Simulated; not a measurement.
**GaAs (F-43m): modes against biaxial strain in the (111) plane**

Wanted: the shifts of the zone-centre modes of GaAs (F-43m) with strain.

Calculated with an electronic-structure code; DFT PBE, scalar-relativistic, plane waves, PAW; PAW set soft_1.

### 1. The starting structure

The structure is cubic, space group F-43m (No. 216). The conventional cell has a = 5.654 Å, b = 5.654 Å, c = 5.654 Å, α = 90.00°, β = 90.00°, γ = 90.00°. Ga has 4 As at 2.45 Å nearest. Nearest to As lie 4 Ga at 2.45 Å. Farther neighbours are not listed.

### 2. Relaxation

The cell and atoms are relaxed, since residual forces and stress would shift the frequencies.

Input file input.yaml:

```yaml
crystal:
  lattice:
    - [0.0, 2.82685, 2.82685]
    - [2.82685, 0.0, 2.82685]
    - [2.82685, 2.82685, 0.0]
  atoms:
    - { symbol: Ga, position: [0.0, 0.0, 0.0] }
    - { symbol: As, position: [0.75, 0.75, 0.75] }
kpoints:
  mp_grid: { grid: [12, 12, 12] }
hamiltonian:
  xc: pbe
  pseudopotentials: { kind: paw, paw: { folder: soft_1 } }
scf:
  occupations: { method: gaussian, width: 0.02 }
output:
  forces: true
  stress: true
  eigenvalues: true
relax:
  adjacent_minimum: "off"
  f_tol: 0.005
  max_steps: 80
  cell: { stress_tol: 0.05 }
```

The run is started by

```bash
> dft run input.yaml --threads 4 --pin off --max-ram 10240MiB --backend cpu --events-out ev --progress --plain --runs-dir out
```

Numbers of over 12 decimals in the logs are rounded to 6 here.

What it wrote:

```text
Engine: dft, aarch64-unknown-linux-gnu
Pseudopotentials: kind: paw
Pseudopotential: Ga, paw, valence charge 13, recommended cutoff 420 eV (normal), soft_1/Ga.paw
Pseudopotential: As, paw, valence charge 15, recommended cutoff 420 eV (normal), soft_1/As.paw
Functional definition: PBE
  parameter kappa = 0.804
  parameter beta = 0.066725
  exchange = pbe_x(kappa = kappa, mu = beta*pi^2/3)
  correlation = pbe_c(beta = beta)
Crystal: 2 atoms, lattice volume = 45.179 Å³
Basis set: ecut = 420 eV, 893 PW (Γ), exchange–correlation on 54×54×54 points (8 copies of the dense FFT grid, shifted against one another)
Bands: 18, of which v1, the nominal top of the filled ones, is band 14 counted from 1 (13 counted from 0)
Symmetry: 24 space group operations
Space group: F-43m (ITA 216), of the structure as read, at distance tolerance 3.6e-5 Å
k-points: 72 of 1728 (time reversal used)
Non-local potential: Ga, projectors of the file, l = 0: 2, l = 1: 2, l = 2: 3, l = 3: 1
Non-local potential: As, projectors of the file, l = 0: 2, l = 1: 2, l = 2: 3, l = 3: 1
PAW form: soft (Blöchl's): semilocal exchange-correlation on the pseudo side does not see the compensation charge
PAW one-centre angular grid: Ga, 590 points (default); XC on 64 Gauss nodes
PAW one-centre angular grid: As, 590 points (default); XC on 64 Gauss nodes
Initial density: superposition of atomic densities (chi_scale 0.1, normalization cell, long waves kept (reshape's long-wave potential 0.00 eV rms))
Initial wavefunctions: pseudopotential atomic-orbital guess
Functional: x = pbe(κ = 0.804, μ = 0.219515), c = pbe(β = 0.066725)
SCF iter   1: F=—  HF=-8639.935733 eV  |F-HF|=—  |Δ(HF+E_count)|=         —  Δρ=4.37e-2  dr2=4.80e-1  ethr=3.10e-3  ⟨swp⟩=6.0  Hψ=6211  notcnv=0
preconditioner: auto → none  [insulator: Δε(μ)=0.521 eV  Ē_g=15.729 eV  σ=0.020 eV  W_gap=1.00  n_scr=14 (ndim 8)  ℏωp=23.4 eV  f_vac=0.001  D(μ)=0.00/eV (n_scr^D=0)  ε∞_Penn≈3.2]
SCF iter   2: F=—  HF=-8639.864176 eV  |F-HF|=—  |Δ(HF+E_count)|=   7.16e-2  Δρ=1.87e-2  dr2=8.86e-2  ethr=1.72e-3  ⟨swp⟩=2.0  Hψ=2160  notcnv=0
SCF iter   3: F=—  HF=-8639.858655 eV  |F-HF|=—  |Δ(HF+E_count)|=   5.52e-3  Δρ=6.01e-3  dr2=9.40e-3  ethr=3.16e-4  ⟨swp⟩=2.1  Hψ=2252  notcnv=0
SCF iter   4: F=—  HF=-8639.850855 eV  |F-HF|=—  |Δ(HF+E_count)|=   7.80e-3  Δρ=9.09e-4  dr2=1.30e-4  ethr=3.36e-5  ⟨swp⟩=2.7  Hψ=2306  notcnv=0
SCF iter   5: F=—  HF=-8639.850944 eV  |F-HF|=—  |Δ(HF+E_count)|=   8.85e-5  Δρ=2.39e-4  dr2=1.88e-5  ethr=4.63e-7  ⟨swp⟩=2.0  Hψ=2304  notcnv=0
SCF iter   6: F=—  HF=-8639.850943 eV  |F-HF|=—  |Δ(HF+E_count)|=   4.78e-7  Δρ=6.93e-5  dr2=1.19e-6  ethr=6.73e-8  ⟨swp⟩=2.0  Hψ=2304  notcnv=0
SCF iter   7: F=-8639.850943 eV  HF=-8639.850943 eV  |F-HF|=2.23e-8  |Δ(HF+E_count)|=   1.64e-7  Δρ=1.07e-5  dr2=3.55e-8  ethr=3.57e-10  ⟨swp⟩=6.3  Hψ=6711  notcnv=0
SCF 1 converged in 7 iterations: F = -8639.850943 eV  dr2 = 3.55e-8
  greatest PAW one-centre occupation: 0.999 electrons in one spin orbital (limit 2), on the As atom at site 1 (counted from 0), in its partial waves of l = 2
relax step   1: F+E_penalty+E_count = -8639.85094345 eV  Δ(F+E_penalty+E_count) = +0.000e0 eV  max|allowed force component| = 3.036e-18 eV/Å  Δτ_max = 0.0000 Å  P = +3.313 GPa  Ω = 45.179 Å³  (7 SCF iters, dr2 threshold 1.00e-7 eV, accepted)
Crystal: 2 atoms, lattice volume = 46.959 Å³
Basis set: ecut = 420 eV, 941 PW (Γ), exchange–correlation on 54×54×54 points (8 copies of the dense FFT grid, shifted against one another)
Initial density: handed on by an earlier stage of this run
Initial wavefunctions: those handed on with the density
iter 1 solved again at ethr=4.81e-6 eV; its pass at ethr=3.10e-3 eV (dr2=1.35e-3 eV) is discarded
SCF iter   1: F=—  HF=-8639.871806 eV  |F-HF|=—  |Δ(HF+E_count)|=         —  Δρ=1.65e-3  dr2=1.33e-3  ethr=4.81e-6  ⟨swp⟩=2.0  Hψ=8826  notcnv=0
preconditioner: auto → none  [insulator: Δε(μ)=0.236 eV  Ē_g=15.274 eV  σ=0.020 eV  W_gap=1.00  n_scr=14 (ndim 8)  ℏωp=23.0 eV  f_vac=0.101  D(μ)=0.00/eV (n_scr^D=0)  ε∞_Penn≈3.3]
SCF iter   2: F=—  HF=-8639.871809 eV  |F-HF|=—  |Δ(HF+E_count)|=   3.16e-6  Δρ=7.07e-4  dr2=2.27e-4  ethr=4.73e-6  ⟨swp⟩=2.0  Hψ=1944  notcnv=0
SCF iter   3: F=—  HF=-8639.871881 eV  |F-HF|=—  |Δ(HF+E_count)|=   7.25e-5  Δρ=2.23e-4  dr2=1.43e-5  ethr=8.12e-7  ⟨swp⟩=2.3  Hψ=2287  notcnv=0
SCF iter   4: F=—  HF=-8639.871868 eV  |F-HF|=—  |Δ(HF+E_count)|=   1.32e-5  Δρ=5.43e-5  dr2=9.56e-7  ethr=5.10e-8  ⟨swp⟩=2.0  Hψ=2304  notcnv=0
SCF iter   5: F=-8639.871869 eV  HF=-8639.871869 eV  |F-HF|=1.47e-7  |Δ(HF+E_count)|=   1.09e-6  Δρ=1.85e-5  dr2=1.89e-7  ethr=7.14e-10  ⟨swp⟩=6.9  Hψ=6763  notcnv=0
SCF 2 converged in 5 iterations: F = -8639.871869 eV  dr2 = 1.89e-7
relax step   2: F+E_penalty+E_count = -8639.87186905 eV  Δ(F+E_penalty+E_count) = -2.093e-2 eV  max|allowed force component| = 6.849e-18 eV/Å  Δτ_max = 0.0000 Å  P = +0.617 GPa  Ω = 46.959 Å³  energy of the carried Pulay correction = -3.656e-4 eV  (5 SCF iters, dr2 threshold 2.00e-7 eV, accepted)
Crystal: 2 atoms, lattice volume = 47.386 Å³
iter 1 solved again at ethr=2.53e-7 eV; its pass at ethr=3.10e-3 eV (dr2=7.08e-5 eV) is discarded
SCF iter   1: F=—  HF=-8639.872669 eV  |F-HF|=—  |Δ(HF+E_count)|=         —  Δρ=3.91e-4  dr2=7.26e-5  ethr=2.53e-7  ⟨swp⟩=3.3  Hψ=8569  notcnv=0
preconditioner: auto → none  [insulator: Δε(μ)=0.168 eV  Ē_g=15.247 eV  σ=0.020 eV  W_gap=1.00  n_scr=14 (ndim 8)  ℏωp=22.9 eV  f_vac=0.097  D(μ)=0.00/eV (n_scr^D=0)  ε∞_Penn≈3.3]
SCF iter   2: F=—  HF=-8639.872667 eV  |F-HF|=—  |Δ(HF+E_count)|=   1.79e-6  Δρ=1.64e-4  dr2=1.25e-5  ethr=2.53e-7  ⟨swp⟩=2.0  Hψ=1944  notcnv=0
SCF iter   3: F=—  HF=-8639.872672 eV  |F-HF|=—  |Δ(HF+E_count)|=   4.78e-6  Δρ=6.26e-5  dr2=1.20e-6  ethr=4.45e-8  ⟨swp⟩=2.0  Hψ=1945  notcnv=0
SCF iter   4: F=-8639.872671 eV  HF=-8639.872671 eV  |F-HF|=5.31e-8  |Δ(HF+E_count)|=   7.40e-7  Δρ=1.34e-5  dr2=5.98e-8  ethr=7.14e-10  ⟨swp⟩=7.0  Hψ=7100  notcnv=0
SCF 3 converged in 4 iterations: F = -8639.872671 eV  dr2 = 5.98e-8
relax step   3: F+E_penalty+E_count = -8639.87267127 eV  Δ(F+E_penalty+E_count) = -8.022e-4 eV  max|allowed force component| = 9.722e-18 eV/Å  Δτ_max = 0.0000 Å  P = +0.052 GPa  Ω = 47.386 Å³  energy of the carried Pulay correction = -4.512e-4 eV  (4 SCF iters, dr2 threshold 2.00e-7 eV, accepted)
[...]
relax step   4: F+E_penalty+E_count = -8639.87267006 eV  Δ(F+E_penalty+E_count) = +1.208e-6 eV  max|allowed force component| = 6.252e-18 eV/Å  Δτ_max = 0.0000 Å  P = +0.001 GPa  Ω = 47.426 Å³  energy of the carried Pulay correction = -4.592e-4 eV  (4 SCF iters, dr2 threshold 6.82e-9 eV, accepted)
Basis set: ecut = 420 eV, 941 PW (Γ), exchange–correlation on 60×60×60 points (8 copies of the dense FFT grid, shifted against one another)
Initial wavefunctions: pseudopotential atomic-orbital guess (no wavefunctions were taken with the density)
iter 1 solved again at ethr=3.91e-7 eV; its pass at ethr=3.10e-3 eV (dr2=1.10e-4 eV) is discarded
SCF iter   1: F=—  HF=-8639.871148 eV  |F-HF|=—  |Δ(HF+E_count)|=         —  Δρ=3.97e-4  dr2=2.34e-6  ethr=3.91e-7  ⟨swp⟩=3.0  Hψ=9292  notcnv=0
preconditioner: auto → none  [insulator: Δε(μ)=0.162 eV  Ē_g=15.249 eV  σ=0.020 eV  W_gap=1.00  n_scr=14 (ndim 8)  ℏωp=22.9 eV  f_vac=0.093  D(μ)=0.00/eV (n_scr^D=0)  ε∞_Penn≈3.3]
SCF iter   2: F=—  HF=-8639.872645 eV  |F-HF|=—  |Δ(HF+E_count)|=   1.50e-3  Δρ=2.02e-4  dr2=8.57e-7  ethr=8.37e-9  ⟨swp⟩=2.0  Hψ=1950  notcnv=0
SCF iter   3: F=—  HF=-8639.873107 eV  |F-HF|=—  |Δ(HF+E_count)|=   4.61e-4  Δρ=4.37e-5  dr2=1.35e-7  ethr=3.06e-9  ⟨swp⟩=2.0  Hψ=1944  notcnv=0
SCF iter   4: F=—  HF=-8639.873128 eV  |F-HF|=—  |Δ(HF+E_count)|=   2.14e-5  Δρ=8.57e-6  dr2=7.49e-9  ethr=4.84e-10  ⟨swp⟩=2.0  Hψ=1944  notcnv=0
SCF iter   5: F=—  HF=-8639.873129 eV  |F-HF|=—  |Δ(HF+E_count)|=   6.12e-7  Δρ=9.84e-7  dr2=2.31e-10  ethr=2.67e-11  ⟨swp⟩=2.0  Hψ=1944  notcnv=0
SCF iter   6: F=-8639.873129 eV  HF=-8639.873129 eV  |F-HF|=5.82e-11  |Δ(HF+E_count)|=   6.20e-9  Δρ=1.98e-7  dr2=1.50e-11  ethr=1.00e-12  ⟨swp⟩=4.0  Hψ=6113  notcnv=0
SCF 5 converged in 6 iterations: F = -8639.873129 eV  dr2 = 1.50e-11
relax step   5: F+E_penalty+E_count = -8639.87312884 eV  Δ(F+E_penalty+E_count) = -4.588e-4 eV  max|allowed force component| = 5.999e-18 eV/Å  Δτ_max = 0.0000 Å  P = +0.001 GPa  Ω = 47.426 Å³  stress off target by 8.44e-4 GPa  SCF on the basis re-selected at this cell (its energy is not comparable with the rows above)  (6 SCF iters)
basis re-selected at this cell: Δ(F+E_penalty+E_count) = -4.588e-4 eV, ΔP = -0.000 GPa vs the last step (what re-selecting the basis moved, of the pressure what is left beyond the Pulay correction that the steps carried, after the strain that the cell walked since its last selection, with what the two solves' SCF thresholds leave and, on support functions, any second-order correction that the steps lacked; it is no measure of the basis error at this ecutwfc). The dense FFT grid was sized anew with the basis: this SCF ran on 30×30×30 points, the steps before it on 27×27×27, so part of this shift can come from that change (see relax.cell in the input reference). [rest of the remark cut]
SCF converged after 6 iterations
Free energy (F): -8639.873129 eV
Harris-Foulkes:  -8639.873129 eV  (|F-HF|=5.82e-11)
Internal energy: -8639.873129 eV  (E = F + TS)
E sigma→0 (E₀):  -8639.873129 eV
Fermi energy:    7.374947 eV
--- Per-component energies (eV) ---
  E_band       = -334.453539
  E_kinetic    = 208.616798
  E_local      = -3728.552016  (includes V_loc(G=0)·N_el)
  E_nonlocal   = -486.473316
  E_hartree    = 2159.992185
  E_xc         = -133.350006
  E_vxc        = -129.210229  (∫ρ·V_xc dr)
  E_paw        = -4004.680577  (= ΣΔE_a)
  E_vpaw       = -518.818861  (= ΣTr[D̂ρ^β])
  E_aug_tail   = -0.000233  (compensation charges beyond the density's cutoff)
  E_ewald      = -2655.425963
  E_smearing   = -0.000000  (= −TS)
  E_closure    = 0.000000  (closes the sum)
  Σ components = -8639.873129   (vs F -8639.873129, Δ=0.00e0)
--- Forces (eV/Å), atoms counted from 1 ---
  atom   1  Ga    -0.00000000    -0.00000000    -0.00000000
  atom   2  As     0.00000000    -0.00000000    -0.00000000
  max |Σ_I F_I| component: 1.23e-17 eV/Å
--- Stress (GPa, compression-positive) ---
        0.000844      -0.000000      -0.000000
       -0.000000       0.000844       0.000000
       -0.000000       0.000000       0.000844
  P = ⅓ Tr σ = 0.0008 GPa (0.008 kbar)
--- Band table (eV; the first three rows and the last of 72) ---
  k-point 0: bands = [... 10 lower, -5.0960, 7.2929, 7.2929, 7.2929, 7.4543, 11.0194, 11.0194, 11.0194]
  k-point 1: bands = [... 10 lower, -5.0199, 6.0126, 7.1884, 7.1884, 8.4032, 11.1447, 11.1773, 11.1773]
  k-point 2: bands = [... 10 lower, -4.7982, 4.5938, 6.9405, 6.9405, 8.7317, 11.5350, 11.5350, 11.8328]
  k-point 71: bands = [... 10 lower, -2.7578, 0.8730, 3.9856, 4.1772, 11.6894, 11.9908, 12.5541, 13.3222]
--- Relaxed structure (4 steps of the walk, 4 accepted, 1 SCFs on fresh bases) ---
  F+E_penalty+E_count = -8639.87312884 eV   max|allowed force component| = 5.999e-18 eV/Å   (the final SCF, on the basis selected at the relaxed cell)
  cell:  # Å, volume = 47.4256 Å³
    - [0, 2.872947, 2.872947]
    - [2.872947, 0, 2.872947]
    - [2.872947, 2.872947, 0]
  atoms:
    - { symbol: Ga, position: [0, 0, 0] }
    - { symbol: As, position: [0.750000, 0.750000, 0.750000] }
```

It took 6.9 s on 4 threads of Arm Neoverse V2, shared host; peak memory 0.43 GiB.

The steps of the relaxation:

```
step  energy less that of the first step (eV)  largest force component (eV/Å)  pressure (GPa)  volume (Å³)
   1                                   0.0000                          0.0000            3.31        45.18
   2                                  -0.0209                          0.0000            0.62        46.96
   3                                  -0.0217                          0.0000            0.05        47.39
   4                                  -0.0217                          0.0000            0.00        47.43
  5*                                  -0.0222                          0.0000            0.00        47.43
```

Relaxation steps marked * repeat the geometry before them on a plane-wave basis chosen anew for their cell, so energy and pressure can jump there.

Forces are held to the 24 operations that the run works with; a distortion that breaks them can't arise in this run.

| conventional cell, symmetrised | before | after | change |
| --- | --- | --- | --- |
| a (Å) | 5.654 | 5.746 | +1.6 % |
| b (Å) | 5.654 | 5.746 | +1.6 % |
| c (Å) | 5.654 | 5.746 | +1.6 % |
| volume (Å³/atom) | 22.59 | 23.71 | +5.0 % |

Final coordinates:

```xyz
2
Lattice="0.0000 2.8729 2.8729 2.8729 0.0000 2.8729 2.8729 2.8729 0.0000" Properties=species:S:1:pos:R:3 pbc="T T T"
Ga    0.0000    0.0000    0.0000
As    4.3094    4.3094    4.3094
```

This step gave:

| Item | Value |
| --- | --- |
| pressure | 8.44e-4 GPa |
| gap on the k-mesh | 0.1614 eV |
| volume per atom | 23.71 Å³ |

In this step the volume went from 22.59 to 23.71 Å³/atom.

### 3. Tight relaxation

Phonons need small forces and stress, so the relaxation is finished with tight tolerances on 12×12×12 k points.

input.yaml, the sections that differ from step 2:

```yaml
crystal:
  lattice:
    - [0.0, 2.8729472222, 2.8729472222]
    - [2.8729472222, 0.0, 2.8729472222]
    - [2.8729472222, 2.8729472222, 0.0]
  atoms:
    - { symbol: Ga, position: [0.0, 0.0, 0.0] }
    - { symbol: As, position: [0.75, 0.75, 0.75] }
relax:
  adjacent_minimum: "off"
  f_tol: 0.001
  max_steps: 60
  cell: { stress_tol: 0.01 }
# kpoints, hamiltonian, scf, output: as in step 2
```

What it wrote:

```text
[...]
Crystal: 2 atoms, lattice volume = 47.426 Å³
Basis set: ecut = 420 eV, 941 PW (Γ), exchange–correlation on 60×60×60 points (8 copies of the dense FFT grid, shifted against one another)
Bands: 18, of which v1, the nominal top of the filled ones, is band 14 counted from 1 (13 counted from 0)
Symmetry: 24 space group operations
[...]
k-points: 72 of 1728 (time reversal used)
[...]
k-point 71: bands = [... 10 lower, -2.7578, 0.8730, 3.9856, 4.1772, 11.6894, 11.9908, 12.5541, 13.3222]
--- Relaxed structure (1 steps of the walk, 1 accepted, 1 SCFs on fresh bases) ---
[...]
cell:  # Å, volume = 47.4256 Å³
    - [0.0, 2.8729472222, 2.8729472222]
    - [2.8729472222, 0.0, 2.8729472222]
    - [2.8729472222, 2.8729472222, 0.0]
  atoms:
    - { symbol: Ga, position: [0.0, 0.0, 0.0] }
    - { symbol: As, position: [0.75, 0.75, 0.75] }
[key lines of the parts left out:]
SCF converged after 6 iterations
Free energy (F): -8639.873129 eV
Fermi energy:    7.374945 eV
P = ⅓ Tr σ = 0.0009 GPa (0.009 kbar)
```

Elapsed: 3.2 s, on 4 threads; peak memory 0.41 GiB.

Little changed from the start: no atom moved by 0.005 Å and no cell edge by 0.1 %.

Numbers from this step:

```yaml
pressure: 8.54e-4 GPa
```

The forces vanish by symmetry and the pressure is 0.001 GPa, within the tolerances set. The cell now holds 23.71 Å³/atom.

### 4. Zone-centre response at rest

Phonons follow from the second derivative of the energy, found here by linear response.

The modes at rest are the reference of the series.

input.yaml: that of step 3 with these lines changed.

```diff
@@ -16,9 +16,4 @@
 output:
-  forces: true
-  stress: true
   eigenvalues: true
-relax:
-  adjacent_minimum: "off"
-  f_tol: 0.001
-  max_steps: 60
-  cell: { stress_tol: 0.01 }
+phonons:
+  method: dfpt
```

What it wrote:

```text
zone centre: on kpoints.mp_grid the ground state, and the responses unless they are solved on pairs of k-points, stand on 163 of the mesh's 1728 k-points, reduced under 8 symmetry operations, with k and −k counted as one. Each operation leaves every solved displacement unchanged or reverses it
[...]
Crystal: 2 atoms, lattice volume = 47.426 Å³
Basis set: ecut = 420 eV, 941 PW (Γ), exchange–correlation on 60×60×60 points (8 copies of the dense FFT grid, shifted against one another)
Bands: 18, of which v1, the nominal top of the filled ones, is band 14 counted from 1 (13 counted from 0)
Symmetry: 24 space group operations
k-points: 163 of 1728 (irreducible under 8 space group operations, time reversal used)
[...]
SCF iter   1: F=—  HF=-8639.954971 eV  |F-HF|=—  |Δ(HF+E_count)|=         —  Δρ=4.21e-2  dr2=4.61e-1  ethr=3.10e-3  ⟨swp⟩=6.0  Hψ=13924  notcnv=0
[...]
SCF iter  10: F=-8639.873129 eV  HF=-8639.873129 eV  |F-HF|=0.00e0  |Δ(HF+E_count)|=  4.09e-10  Δρ=1.29e-8  dr2=5.33e-14  ethr=1.00e-12  ⟨swp⟩=6.0  Hψ=13200  notcnv=0
SCF 1 converged in 10 iterations: F = -8639.873129 eV  dr2 = 5.33e-14
[...]
DFPT response loops at Γ: preconditioner auto → none (the input reference at scf.mixing.eps_inf says where Resta's filter doesn't serve); β = 0.50; Broyden in place of MSR1
SCF converged after 10 iterations
Free energy (F): -8639.873129 eV
[...]
Internal energy: -8639.873129 eV  (E = F + TS)
E sigma→0 (E₀):  -8639.873129 eV
Fermi energy:    7.374945 eV
[...]
--- Band table (eV; the first three rows and the last of 163) ---
  k-point 0: bands = [... 10 lower, -5.0960, 7.2929, 7.2929, 7.2929, 7.4543, 11.0194, 11.0194, 11.0194]
  k-point 1: bands = [... 10 lower, -5.0199, 6.0126, 7.1884, 7.1884, 8.4032, 11.1447, 11.1773, 11.1773]
  k-point 2: bands = [... 10 lower, -4.7982, 4.5938, 6.9405, 6.9405, 8.7317, 11.5350, 11.5350, 11.8328]
  k-point 162: bands = [... 10 lower, -2.7578, 0.8730, 3.9856, 4.1772, 11.6894, 11.9908, 12.5541, 13.3222]
--- Phonons (Γ-DFPT): 2 representative perturbations + reference, on 163 of 1728 k-points (Σ response iterations 6) ---
  k mesh reduced under 8 symmetry operations, with k and −k counted as one. Each operation leaves every solved displacement unchanged or reverses it
  ASR residual: 1.260e-5 → 0.000e0 eV/Å²; symmetrization residual: 1.358e-6 eV/Å²
  ASR residual per site (eV/Å²): 4.40e-6 1.26e-5
  Γ frequencies (cm⁻¹): 0.00 0.00 0.00 251.90 251.90 251.90
  non-analytic LO–TO correction: not included (Born effective charges unavailable; polar crystals: no LO–TO splitting at Γ)
```

The job ended after 11 s (4 threads; peak memory 0.72 GiB; 41 s of CPU time).

This step gave:

```
sum-rule residual before enforcement                    : 1.26e-5 eV/Å²
point group                                             : -43m
highest optical mode at the zone centre (no LO-TO term) : 251.9 cm⁻¹
lowest optical zone-centre mode                         : 251.9 cm⁻¹
```

Without the LO-TO term. Patterns of degenerate modes are one choice out of their space. Modes at Γ, with each element's share of the kinetic energy:

| mode | frequency (cm⁻¹) | symmetry | Ga % | As % |
| --- | --- | --- | --- | --- |
| 1 | 0.0 | acoustic | 48 | 52 |
| 2 | 0.0 | acoustic | 48 | 52 |
| 3 | 0.0 | acoustic | 48 | 52 |
| 4 | 251.9 | T2 | 52 | 48 |
| 5 | 251.9 | T2 | 52 | 48 |
| 6 | 251.9 | T2 | 52 | 48 |

Displacements in mode 5 (251.9 cm⁻¹), the largest set to 1:
```
Ga1  0.00  1.00  0.00
As2  0.00 -0.93  0.00
```

Before it was imposed, the acoustic sum rule was missed by 1.3e-5 eV/Å². Small misses are needed for a sound result but don't prove that mesh and cutoff are converged. The lowest optical mode is real, 252 cm⁻¹.

(Part 1 of 2 ends here.)

[Logs are printed without paths, hosts, clocks, repeated set-up lines and the standing remarks that a program may print on its own settings, such as how far it seeks lower states.]

[Hosts, paths, dates, database ids (printed as entryN), source tags and the programs' standing remarks are cut or masked in the printed files.]
